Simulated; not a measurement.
# Bands by layer and vacuum level of bilayer T-MnCl2, part 3 of 4

Wanted: the bands by layer, the work function or ionisation potential, and valence spectra of bilayer T-MnCl2.

DFT, r2SCAN, plane-wave PAW, default files, scalar-relativistic.

So far, gap on the k-mesh (eV): step 2 (the crystal that the slab is cut from) 2.87.

## 4. Bands by layer (continued)

Peaks of A(k,E) at the labelled points: for each region the eleven nearest the zero at most, each over 6 % of that point's highest, and the highest may be left out; weight and spread sum the levels within three half widths or 0.3 eV, so near peaks share levels. Peaks of the spectral function, the first 40 of 99 rows:

```tsv
point	weight on	E (eV)	A (1/eV)	weight near the peak	rms spread of levels (eV)
K	total	-4.48	15.13	8	0.157
K	total	-4.28	11.68	6	0.149
K	total	-3.96	13.78	4	0.064
K	total	-3.52	13.59	6	0.133
K	total	-3.26	13.61	6	0.131
K	total	-2.52	15.31	4	0.028
K	total	-2.1	9.331	2	0
K	total	-1.72	16.3	4	0.007
K	total	-0.4	13.2	4	0.042
K	total	3.58	10.27	6	0.095
K	total	3.76	17.18	6	0.095
K	top	-4.48	5.256	2.395	0.149
K	top	-4.28	3.292	1.811	0.132
K	top	-3.96	4.723	1.192	0.046
K	top	-3.52	5.379	2.065	0.119
K	top	-3.26	3.917	2.059	0.138
K	top	-2.54	4.63	1.228	0.03
K	top	-2.1	4.196	0.926	0
K	top	-1.72	7.394	1.825	0.007
K	top	-0.4	5.269	1.592	0.042
K	top	3.58	4.643	2.769	0.094
K	top	3.76	8.025	2.769	0.094
K	middle	-4.28	4.635	2.156	0.146
K	middle	-4.08	4.182	2.31	0.148
K	middle	-3.92	4.101	1.471	0.082
K	middle	-3.6	3.822	0.824	0.029
K	middle	-3.26	5.337	1.738	0.07
K	middle	-2.52	5.439	1.384	0.02
K	middle	-2.12	0.657	0.084	0
K	middle	-1.72	1.236	0.285	0.006
K	middle	-0.4	2.3	0.716	0.045
K	middle	3.56	0.695	0.328	0.101
K	middle	3.76	0.824	0.328	0.101
Γ	total	-4.48	5.455	2	0.106
Γ	total	-4.1	19.88	5	0.012
Γ	total	-2.78	16.54	5	0.109
Γ	total	-2.5	8.507	10	0.236
Γ	total	-2.28	21.63	10	0.165
Γ	total	-1.98	24.28	16	0.193
Γ	total	-1.84	24.31	12	0.114
```

The DOS has structure finer than the step of the table below, so its rows give means over 1 eV, whole bins alone (the curve runs from -17.8 to 5.65 eV). Peaks (eV: height): total -15.2: 15.5, -4.1: 11.4, -2.9: 12.3, -2.1: 14.2; Cl 3p -4.5: 7.36, -4.1: 8.18, -2.9: 10.7, -0.3: 4.49; Mn 3d -2.1: 8.50, -0.3: 4.40, 3.8: 9.72, 4.3: 7.91; Mn 4s -15.7: 0.502, -4.7: 0.516; Mn 4p* -4.1: 0.113, -3.0: 0.136, 3.2: 0.253, 4.3: 0.303.

* holds the states left over by the projection beside any projected weight of its own. The DOS by E, zero at the valence-band maximum; means over each step; values in states/eV/cell:

```tsv
E (eV)	total	Cl 3p	Mn 3d	Mn 4s	Mn 4p*	Cl 3s
-17	0	0	0	0	0	0
-16	1.27	0.00947	0.00237	0.191	6.3e-4	1.07
-15	6.73	0.0295	0.109	0.136	0.00417	6.44
-14	0	0	0	0	0	0
-13	0	0	0	0	0	0
-12	0	0	0	0	0	0
-11	0	0	0	0	0	0
-10	0	0	0	0	0	0
-9	0	0	0	0	0	0
-8	0	0	0	0	0	0
-7	0	0	0	0	0	0
-6	0.00735	0.00522	9.2e-4	0.00112	3.8e-5	4.6e-5
-5	3.23	2.42	0.409	0.322	0.0252	0.0519
-4	8.52	6.22	1.92	0.214	0.0898	0.0813
-3	8.46	7.13	1.18	0.0336	0.0951	0.0264
-2	9.44	4.54	4.78	0.0430	0.0506	0.0211
-1	0.848	0.345	0.490	0.00106	0.00608	0.00643
0	3.49	1.73	1.72	4.8e-4	0.0215	0.0241
1	0	0	0	0	0	0
2	1.6e-5	0	1.4e-5	0	1.4e-6	0
3	2.30	0.0561	2.09	0.0160	0.131	0.00290
4	6.40	0.390	5.79	0.0246	0.170	0.0255
5	1.63	0.188	1.13	0.193	0.0576	0.0531
```

Sums over each group's atoms; a table of it gives point samples, which can step over narrow peaks. DOS of the group against E, zero at the valence-band maximum; 7 of 10 lines; values in states/eV:

```tsv
E (eV)	other layers: Cl 3p	layer 1: Cl 3p	layer 3: Cl 3p	layer 2: Mn 3d	other layers: Mn 3d	layer 2: Mn 4s	other layers: Mn 4s
-17	0	0	0	0	0	0	0
-16	0.00198	0.00102	9.6e-4	2.3e-4	2.3e-4	0.0617	0.0617
-15	0.0166	0.00796	0.00861	0.0971	0.0971	0.0354	0.0354
-14	0	0	0	0	0	0	0
-13	0	0	0	0	0	0	0
-12	0	0	0	0	0	0	0
-11	0	0	0	0	0	0	0
-10	0	0	0	0	0	0	0
-9	0	0	0	0	0	0	0
-8	0	0	0	0	0	0	0
-7	0	0	0	0	0	0	0
-6	0	0	0	0	0	0	0
-5	0.974	0.444	0.530	0.164	0.164	0.176	0.176
-4	3.54	1.74	1.80	1.26	1.26	0.0889	0.0889
-3	4.16	2.12	2.05	0.609	0.609	0.0182	0.0182
-2	2.39	1.19	1.20	3.50	3.50	0.0354	0.0354
-1	5.2e-4	3.0e-4	2.2e-4	7.3e-4	7.3e-4	1.4e-6	1.4e-6
0	0.776	0.383	0.393	0.696	0.696	1.1e-4	1.1e-4
1	0	0	0	0	0	0	0
2	0	0	0	0	0	0	0
3	0.0294	0.0149	0.0146	1.04	1.04	0.0123	0.0123
4	0.0814	0.0419	0.0395	2.68	2.68	0.0110	0.0110
5	0.0232	0.0113	0.0119	0.0308	0.0308	0.0796	0.0796
```

Simulated valence spectra by photon energy, shown to 13 eV, since a deeper line would dwarf them at some energies; the 100 % can be that line's tail at the edge; this run's widths, added to any smearing of the DOS itself: Gaussian 0.3 eV, Lorentzian 0.1 eV plus 0.08 an eV of depth. The intensity by binding energy, zero at the valence-band maximum; values in % of the maximum within 13 eV:

```tsv
binding energy (eV)	21.2 eV	40.8 eV	250 eV	1486.7 eV	5950 eV
-1.0	1.32	1.19	1.45	1.91	2.74
-0.5	2.45	2.49	2.87	3.38	3.99
0.0	24.6	29.3	31.6	32.1	26.2
0.5	31.6	42.4	44.1	43.6	37.7
1.0	7.76	9.76	10.4	10.6	9.86
1.5	30.5	53.7	51.7	45.0	32.1
2.0	69.1	96.1	98.7	93.6	70.8
2.5	87.5	37.7	64.9	90.8	80.9
3.0	92.4	30.2	61.7	92.9	85.7
3.5	68.4	32.4	52.9	74.0	73.3
4.0	76.8	37.4	60.3	85.7	93.8
4.5	63.5	23.4	44.6	71.8	95.0
5.0	30.4	10.8	21.1	36.1	55.6
5.5	10.7	4.10	7.69	13.3	21.7
6.0	4.32	1.86	3.29	5.91	10.7
6.5	2.47	1.17	2.00	3.90	8.12
7.0	1.65	0.860	1.42	3.10	7.45
7.5	1.20	0.688	1.11	2.75	7.48
8.0	0.912	0.587	0.932	2.63	7.91
8.5	0.721	0.528	0.824	2.66	8.68
9.0	0.586	0.499	0.766	2.82	9.79
9.5	0.486	0.492	0.746	3.10	11.3
10.0	0.411	0.508	0.760	3.52	13.3
10.5	0.351	0.548	0.811	4.13	16.0
11.0	0.304	0.618	0.906	5.00	19.8
11.5	-	0.731	1.06	6.27	25.3
12.0	-	0.911	1.32	8.18	33.3
12.5	-	1.21	1.73	11.2	46.1
```

Maxima picked by a test of local sharpness, so broad peaks and shoulders can be missing; peaks within 0.45 eV of a curve's cut are left out. Valence peaks, by row:

```tsv
photon energy (eV)	binding energy (eV)	height (% of the maximum within 13 eV)	main shell	its share (%)
21.2	4.027	77.22	Cl 3p	95.97
21.2	2.827	100	Cl 3p	97.53
21.2	0.2769	46.98	Cl 3p	88.39
40.8	15.18	17.27	Cl 3s	93.28
40.8	3.927	38.35	Mn 3d	85.89
40.8	1.927	100	Mn 3d	96.1
40.8	0.2769	59.99	Mn 3d	95.02
250	15.18	24.65	Cl 3s	95.76
250	3.977	60.72	Cl 3p	58.1
250	2.777	66.5	Cl 3p	70.11
250	1.977	100	Mn 3d	71.38
250	0.2769	63.38	Mn 3d	67.97
1487	15.18	172.3	Cl 3s	98.75
1487	4.027	86.15	Cl 3p	76.76
1487	2.827	100	Cl 3p	86.95
1487	2.077	95.05	Cl 3p	60.6
1487	0.2769	63.14	Cl 3p	58.69
5950	15.18	718.8	Cl 3s	98.8
5950	4.277	100	Cl 3p	55.06
5950	2.827	90.88	Cl 3p	83.47
5950	0.2769	52.28	Cl 3p	61.84
```

From the valence-band maximum. The planar mean, electrostatic potential by z:

z (Å), planar mean, electrostatic potential (eV) and a bar from the least value:
```
      0.0       6.84 ##############################
      0.5       6.84 ##############################
      1.0       6.84 ##############################
      1.5       6.84 ##############################
      2.0       6.84 ##############################
      2.5       6.84 ##############################
      3.0       6.84 ##############################
      3.5       6.84 ##############################
      4.0       6.84 ##############################
      4.5       6.84 ##############################
      5.0       6.84 ##############################
      5.5       6.81 ##############################
      6.0       6.66 ##############################
      6.5       5.77 ############################
      7.0       1.03 #################
      7.5      -4.42 ######
      8.0      -3.77 #######
      8.5      -4.79 #####
      9.0      -7.09 
      9.5      -3.97 #######
     10.0      -4.35 ######
     10.5      -3.70 #######
     11.0       2.61 #####################
     11.5       6.08 ############################
     12.0       6.42 #############################
     12.5       5.01 ##########################
     13.0      -1.14 #############
     13.5      -4.82 #####
     14.0      -3.36 ########
     14.5      -6.10 ##
     15.0      -6.54 #
     15.5      -3.30 ########
     16.0      -4.73 #####
     16.5      -2.20 ###########
     17.0       4.40 #########################
     17.5       6.42 #############################
     18.0       6.77 ##############################
     18.5       6.83 ##############################
     19.0       6.84 ##############################
     19.5       6.84 ##############################
     20.0       6.84 ##############################
     20.5       6.84 ##############################
     21.0       6.84 ##############################
     21.5       6.84 ##############################
     22.0       6.84 ##############################
     22.5       6.84 ##############################
     23.0       6.84 ##############################
     23.5       6.84 ##############################
```

The intensity has structure finer than the step of the table below, so its rows give means over 0.5 eV, whole bins alone (the curve runs from -17.8 to 1.45 eV). Peaks (eV: height): Cl K-beta -2.85: 99.9; Cl K-beta, E along x -2.95: 102, -0.25: 32.7; Cl K-beta, E along y -2.95: 102, -0.25: 32.7; Cl K-beta, E along z -2.45: 106; Cl L2,3 -15.15: 99.7.

Shapes are the site's partial DOS without matrix elements, which overweights lines from ligand s bands. The intensity by emission energy less the core level's binding energy, zero at the valence-band maximum; means over each step; values in % of the unpolarised maximum:

```tsv
emission energy less the core level's binding energy (eV)	Cl K-beta	Cl K-beta, E along x	Cl K-beta, E along y	Cl K-beta, E along z	Cl L2,3	Mn L-alpha
-17.5	0.305	0.288	0.288	0.337	8.94	0.186
-17.0	0.345	0.318	0.318	0.399	14.3	0.246
-16.5	0.403	0.357	0.357	0.496	25.7	0.358
-16.0	0.486	0.409	0.409	0.640	50.2	0.580
-15.5	0.567	0.464	0.464	0.774	86.2	0.936
-15.0	0.590	0.494	0.494	0.782	91.7	1.08
-14.5	0.566	0.503	0.503	0.690	54.4	0.782
-14.0	0.555	0.522	0.522	0.622	26.9	0.497
-13.5	0.573	0.557	0.557	0.606	14.8	0.359
-13.0	0.613	0.608	0.608	0.625	9.18	0.302
-12.5	0.670	0.672	0.672	0.668	6.22	0.281
-12.0	0.743	0.750	0.750	0.730	4.48	0.280
-11.5	0.834	0.846	0.846	0.810	3.38	0.291
-11.0	0.946	0.964	0.964	0.912	2.64	0.313
-10.5	1.09	1.11	1.11	1.04	2.12	0.345
-10.0	1.26	1.29	1.29	1.20	1.74	0.388
-9.5	1.49	1.53	1.53	1.40	1.45	0.444
-9.0	1.78	1.83	1.83	1.67	1.23	0.519
-8.5	2.18	2.25	2.25	2.03	1.06	0.618
-8.0	2.73	2.83	2.83	2.52	0.931	0.755
-7.5	3.54	3.69	3.69	3.24	0.827	0.952
-7.0	4.81	5.04	5.04	4.34	0.748	1.25
-6.5	6.99	7.39	7.39	6.20	0.699	1.76
-6.0	11.4	12.1	12.1	9.79	0.701	2.76
-5.5	21.4	23.1	23.1	18.0	0.899	5.34
-5.0	41.6	44.4	44.4	36.0	1.78	11.6
-4.5	67.5	71.3	71.3	59.9	2.81	22.9
-4.0	81.4	85.4	85.4	73.4	2.51	35.3
-3.5	84.9	88.7	88.7	77.3	1.71	33.9
-3.0	96.4	100	100	89.0	1.17	32.1
-2.5	92.3	86.4	86.4	104	1.14	46.6
-2.0	69.4	59.0	59.0	90.1	0.993	91.1
-1.5	40.5	35.1	35.1	51.4	0.485	61.6
-1.0	23.9	21.7	21.7	28.4	0.392	22.1
-0.5	29.8	28.3	28.3	32.8	1.36	43.0
0.0	24.9	25.2	25.2	24.2	0.768	33.4
0.5	10.0	10.1	10.1	9.80	0.241	6.91
1.0	5.25	5.18	5.18	5.39	0.205	2.97
```

Window up to 5.6 eV. Shell moments, by row:

```tsv
element	shell	occupied states an atom	centre of occupied part (eV)	rms width of occupied part (eV)	centre up to the window's top (eV)	rms width up to the window's top (eV)
Cl	3s	1.929	-14.9	1.962	-14.66	2.938
Cl	3p	5.607	-3.051	1.337	-2.835	1.818
Mn	4s	0.4707	-8.222	5.386	-4.364	7.591
Mn	4p*	0.1465	-3.247	1.961	0.9729	3.883
Mn	3d	5.304	-2.344	1.843	0.5258	3.411
```

Table of broadened DOS, unweighted empty DOS by E, zero at the valence-band maximum; read off at these points:

```tsv
E (eV)	broadened DOS, unweighted empty DOS (states/eV/cell)
-0.95	0
-0.75	0
-0.55	0
-0.35	0
-0.15	0
0.05	0
0.25	0
0.45	0
0.75	0
0.95	0
1.15	0
1.35	0
1.55	0
1.75	0
1.95	7.1e-5
2.15	0.00193
2.35	0.0267
2.55	0.195
2.75	0.796
2.95	1.97
3.15	3.31
3.35	4.34
3.65	5.91
3.85	6.42
4.05	5.95
4.25	6.15
4.45	6.17
4.65	4.28
4.85	1.88
5.05	0.704
```

Recipe: projected DOS times atomic cross section and asymmetry factor (linear light, 0° from the polarisation), occupied states only, Fermi edge at 77 K, a Lorentzian width of 0.1 eV growing by 0.08 eV per eV of binding energy, and a resolution of 0.3 eV. Each atom is damped by exp[−depth/(λ cos θ)], θ = 0° from the normal, λ from the universal curve. Curves are cut 10 eV under the photon energy, above any shell that the free atom's threshold puts out of reach, or at the lower edge of the window: 11.2 eV at 21.2 eV, 17.8 eV at 40.8 eV, 17.8 eV at 250 eV, 17.8 eV at 1486.7 eV and 17.8 eV at 5950 eV. A star in tables and legends marks shells that hold the states left over by the projection (0.6 % of the filled ones), a stand-in for orbitals that the files don't project on. Matrix elements of the solid and inelastic losses aren't modelled, nor non-dipole terms, which matter above 3 keV.

Share of each shell in the spectrum's area (%), by photon energy:

```tsv
shell	21.2 eV	40.8 eV	250 eV	1486.7 eV	5950 eV
Cl 3s	0.0	15.1	16.2	53.2	83.9
Cl 3p	94.1	7.6	40.9	34.7	11.4
Mn 4s	0.1	0.6	0.4	1.6	3.3
Mn 3d	5.8	76.7	42.4	10.4	1.3
```

Cross sections used, in Mb an electron:

```tsv
shell	21.2 eV	40.8 eV	250 eV	1486.7 eV	5950 eV
Cl 3s	-	0.19	0.036	0.0012	4.5e-5
Cl 3p	2.7	0.12	0.035	3.8e-4	4.0e-6
Mn 4s	0.060	0.059	0.0068	3.0e-4	1.5e-5
Mn 3d	1.2	1.7	0.091	2.8e-4	1.1e-6
```

Regions along c: top from 14.1 to 20.2 Å, middle from 9.8 to 13.9 Å.

States with weight above 0.08 nearest the zero at K of the zone, within the window kept, -5.4 to 6.5 eV (levels that the program groups as degenerate share a row):

```tsv
E (eV)	weight, total	weight, top	weight, middle	spin
-2.58	1.00	0.42	0.15	down
-2.52	1.00	0.40	0.19	down
-2.51	2.00	0.41	1.04	down
-2.11	2.00	0.93	0.08	up
-1.74	1.00	0.47	0.06	up
-1.72	2.00	0.89	0.17	up
-1.72	1.00	0.47	0.06	up
-0.45	1.00	0.40	0.19	up
-0.39	2.00	0.81	0.32	up
-0.33	1.00	0.39	0.21	up
```

States with weight above 0.08 nearest the zero at Γ of the zone, within the window kept, -5.4 to 6.5 eV (levels that the program groups as degenerate share a row):

```tsv
E (eV)	weight, total	weight, top	weight, middle	spin
-2.03	2.00	0.54	0.86	up
-1.98	2.00	0.54	0.86	up
-1.97	1.00	0.36	0.24	up
-1.86	2.00	0.57	0.81	down
-1.82	2.00	0.54	0.87	down
-1.75	1.00	0.43	0.09	up
-1.75	1.00	0.28	0.39	down
-1.68	1.00	0.34	0.26	up
-0.03	2.00	0.76	0.47	up
0.00	2.00	0.74	0.49	up
```

The largest force component on a free atom is 0.037 eV/Å, a little over the usual target of 0.03 eV/Å.

## 5. Density and potential on the grid

The density, the localisation function and the potential are written on the grid, to look at the bonding.

Contents of input.yaml:

```yaml
crystal:
  lattice:
    - [3.6859999998, 0.0, 0.0]
    - [-1.8429999999, 3.1921696382, 0.0]
    - [0.0, 0.0, 23.735]
  atoms:
    - { symbol: Cl, position: [0.0, 0.0, 0.6813614288] }
    - { symbol: Mn, position: [0.3333333333, 0.6666666667, 0.6230921631], spin: 4.0 }
    - { symbol: Cl, position: [0.6666666667, 0.3333333333, 0.5650726178] }
    - { symbol: Cl, position: [0.3333333333, 0.6666666667, 0.4349273822] }
    - { symbol: Mn, position: [0.6666666667, 0.3333333333, 0.3769078369], spin: 4.0 }
    - { symbol: Cl, position: [0.0, 0.0, 0.3186385712] }
magnetization:
  spin_polarized: true
kpoints:
  mp_grid: { grid: [12, 12, 1] }
scf:
  occupations: { method: fermi_dirac, width: 0.02 }
  n_extra_bands: 8
hamiltonian:
  xc: r2scan
  pseudopotentials: { kind: paw }
output:
  forces: true
  write_density: true
  write_potential: true
  elf: true
  volumetric_format: npy
```

Run with:

```sh
$ dft run input.yaml --threads 4 --pin off --max-ram 12288MiB --backend cpu --events-out ev --progress --plain --runs-dir out
```

Numbers of over 12 decimals in the logs are rounded to 6 here.

Log:

```text
[...]
Crystal: 6 atoms, lattice volume = 279.274 Å³
Basis set: ecut = 500 eV, 7119 PW (Γ), exchange–correlation on 108×108×720 points (64 copies of the dense FFT grid, shifted against one another)
Bands: 37, of which v1, the nominal top of the filled ones, is band 29 counted from 1 (28 counted from 0)
Symmetry: 12 space group operations
[...]
k-points: 19 of 144
[...]
Starting moments: Σ|m| = 8 μB on 2 of 6 sites
[...]
SCF iter  14: F=-12151.736640 eV  HF=-12151.736640 eV  |F-HF|=7.85e-9  |Δ(HF+E_count)|=   1.88e-8  Δρ=6.56e-7 (↑5.26e-7 ↓6.56e-7)  dr2=3.84e-9  dr2_τ=5.75e-11  dr2_m=9.85e-11  M=10.000 μB ∫|m|=10.002 μB  ethr=1.68e-11  ⟨swp⟩=7.5  Hψ=8833  notcnv=0
SCF 1 converged in 14 iterations: F = -12151.736640 eV  dr2 = 3.84e-9
[...]
SCF converged after 14 iterations
Magnetization: 10.0000 μB (34.0000 up, 24.0000 down)
Absolute magnetization: 10.0019 μB (∫|ρ↑−ρ↓|, with the PAW one-centre terms)
[...]
Per-site moments (μB) at R_I (Å): [(0.099919, 1.046939), (4.458024, 1.045608), (0.100344, 1.045608), (0.100344, 1.045608), (4.458024, 1.045608), (0.099919, 1.046939)]
Free energy (F): -12151.736640 eV
[...]
Internal energy: -12151.736640 eV  (E = F + TS)
E sigma→0 (E₀):  -12151.736640 eV
Fermi energy:    0.081947 eV
[...]
--- Forces (eV/Å), atoms counted from 1 ---
  atom   1  Cl     0.00000000     0.00000000     0.03734515
  atom   2  Mn    -0.00000000     0.00000000     0.02436246
  atom   3  Cl     0.00000000    -0.00000000    -0.01189349
  atom   4  Cl     0.00000000     0.00000000     0.01189349
  atom   5  Mn     0.00000000    -0.00000000    -0.02436246
  atom   6  Cl     0.00000000    -0.00000000    -0.03734515
  max |Σ_I F_I| component: 9.25e-18 eV/Å
--- Band table (eV; the first three rows and the last of 38) ---
  k-point 0 ↑: bands = [... 25 lower, -3.3257, -3.3257, -3.3093, -3.0960, -3.0216, -1.3711, -1.3711, -1.3412, ... 4 higher]
  k-point 1 ↑: bands = [... 25 lower, -3.2757, -3.2239, -3.1894, -2.9757, -2.8802, -1.5050, -1.4859, -1.4047, ... 4 higher]
  k-point 2 ↑: bands = [... 25 lower, -3.2805, -3.0896, -3.0577, -2.9108, -2.8009, -1.8060, -1.7061, -1.4732, ... 4 higher]
  k-point 18 ↓: bands = [... 25 lower, 2.2241, 2.4192, 2.4263, 2.4295, 2.4295, 3.0601, 3.1310, 3.1310, ... 4 higher]
```

Elapsed: 11 s, on 4 threads of Intel Xeon 6975P-C (Granite Rapids), shared host; peak memory 1.4 GiB.

Spin density in the ca plane at fractional y = 0.333, with atoms of Cl and Mn within 0.2 Å of it.

Values in e/Å³, 6 rows by 16 columns, each cell a mean:
```
0.0 0.0 0.0 0.0 0.0 0.0 0.0 0.0 0.4 0.2 0.0 0.0 0.0 0.0 0.0 0.0
0.0 0.0 0.0 0.0 0.0 0.0 0.0 0.1 3.2 1.6 0.0 0.0 0.0 0.0 0.0 0.0
0.0 0.0 0.0 0.0 0.0 0.0 0.0 0.0 2.1 1.1 0.0 0.0 0.0 0.0 0.0 0.0
0.0 0.0 0.0 0.0 0.0 0.0 0.0 0.0 0.1 0.1 0.0 0.0 0.0 0.0 0.0 0.0
0.0 0.0 0.0 0.0 0.0 0.0 0.0 0.0 0.0 0.0 0.0 0.0 0.0 0.0 0.1 0.0
0.0 0.0 0.0 0.0 0.0 0.0 0.0 0.0 0.0 0.0 0.0 0.0 0.0 0.0 0.1 0.0
```
Columns run along c (16.0 Å, from fractional 0.01 to 0.68 of the cell), rows up along a (3.7 Å). Atoms in or near the plane, at fractional coordinates: Cl at (0.57, 0.67), Mn at (0.38, 0.67).

Valence density in the ca plane at fractional y = 0.333, with atoms of Cl and Mn within 0.2 Å of it. It is the smooth field of the valence electrons, not physical close to the nuclei.

Ten steps, logarithmic in the rise over the least value, from '0' (0 e/Å³) to '9' (20 e/Å³), each cell a mean:
```
00000000000000000000111222111000001233211001
00000000000000000000013665210000012444321000
00000000000000000000015898410000013434421000
00000000000000000000015998410000013434421000
00000000000000000000013676210000013444321000
00000000000000000000111232111000001233211001
00000000000000000001111111111100000111111111
00000000000000000011221101122110000000011122
00000000000000000011221101122110000000011122
00000000000000000001111111111100000111111111
```
Columns run along c (16.0 Å, from fractional 0.01 to 0.68 of the cell), rows up along a (3.7 Å). Atoms in or near the plane, at fractional coordinates: Cl at (0.57, 0.67), Mn at (0.38, 0.67).

Electrostatic potential energy in the ca plane at fractional y = 0.333, with atoms of Cl and Mn within 0.2 Å of it. With pseudopotentials it is smooth inside the atoms' cores, unlike the true potential.

Ten even steps from '0' (-44 eV) to '9' (6 eV), each cell a mean:
```
99999999999999999999988767899999999877888999
99999999999999999999985212689999998412689999
99999999999999999999972000489999995000389999
99999999999999999999972000389999995000389999
99999999999999999999985102689999997311589999
99999999999999999999987656889999999767888999
99999999999999999999998888899999999999888889
99999999999999999999889999988999999999887888
99999999999999999999889999988999999999887888
99999999999999999999998888999999999999888888
```
Columns run along c (16.0 Å, from fractional 0.01 to 0.68 of the cell; values clipped at the 3rd and 97th percentile), rows up along a (3.7 Å). Atoms in or near the plane, at fractional coordinates: Cl at (0.57, 0.67), Mn at (0.38, 0.67).

(Continued in part 4 of 4.)

[Logs are printed without paths, hosts, clocks, repeated set-up lines and the standing remarks that a program may print on its own settings, such as how far it seeks lower states.]

[Hosts, paths, dates, database ids (printed as entryN), source tags and the programs' standing remarks are cut or masked in the printed files.]

[Maps of the electrostatic potential energy from the program leave out the sawtooth potential of an applied field or a dipole correction, so their vacuum need not be flat; work functions include it.]
